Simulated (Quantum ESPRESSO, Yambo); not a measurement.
Two runs on GaP (F-43m).

It takes space group F-43m (No. 216, cubic). The conventional cell has a = 5.450 Å, b = 5.450 Å, c = 5.450 Å, α = 90.00°, β = 90.00°, γ = 90.00°. Nearest to Ga lie 4 P at 2.36 Å. P has 4 Ga at 2.36 Å nearest. Farther neighbours are not listed.

```xyz
2
Lattice="0.0000 2.7252 2.7252 2.7252 0.0000 2.7252 2.7252 2.7252 0.0000" Properties=species:S:1:pos:R:3 pbc="T T T"
Ga    0.0000    0.0000    0.0000
P     1.3626    1.3626    1.3626
```

The cell and positions come from the Crystallography Open Database and are kept as given unless a step says otherwise.

The first (Yambo, G0W0 on PBE, norm-conserving files, 6×6×6 mesh, 115 bands, screening to 142.9 eV, Godby-Needs plasmon pole) moved the gap on the mesh from 1.65 eV to 2.18 eV.

What gap does the second give (Yambo, one-shot Hartree-Fock on PBE, norm-conserving files, 6×6×6 mesh, 115 bands, static)?

6.91 eV, that is +4.73 eV from the first. Without screening, exchange opens the gap far too much.

A denser mesh or path gives a starting gap of 1.59 eV: the GW mesh misses a band edge, so its gaps are not the fundamental one.

The norm-conserving file of at least one element keeps a d shell over frozen s and p shells of the same row. Exchange with those shells is missing from the self-energy, an error of 0.3 to 0.9 eV in cases checked, whose sign depends on which edge lies on those atoms.

Measured cost of this study's runs, whether or not they are used above (GaP, 2 atoms, k-mesh 6×6×6, cutoff 72 Ry), all on 4 MPI ranks of Arm Neoverse V1, shared host:

| program | run | level | bands | wall time |
| --- | --- | --- | --- | --- |
| Quantum ESPRESSO's pw.x | SCF | PBE | – | 3.4 s |
| Quantum ESPRESSO's pw.x | states at fixed density | PBE | 268 | 35 s |

Each time is that of one step. Some steps read the files of earlier runs, which need not all be listed here.

[Paths, hosts, dates, memory and timing lines, banners, echoed tables and standing remarks are left out of the program output.]

[Logs are printed without paths, hosts, clocks, repeated set-up lines and the standing remarks that a program may print on its own settings, such as how far it seeks lower states.]

[Runs of the session that timed out or met a known fault of the program may be left out.]

[Hosts, paths, dates, database ids (printed as entryN), source tags and the programs' standing remarks are cut or masked in the printed files.]

[This study's Quantum ESPRESSO runs used version 7.5.]
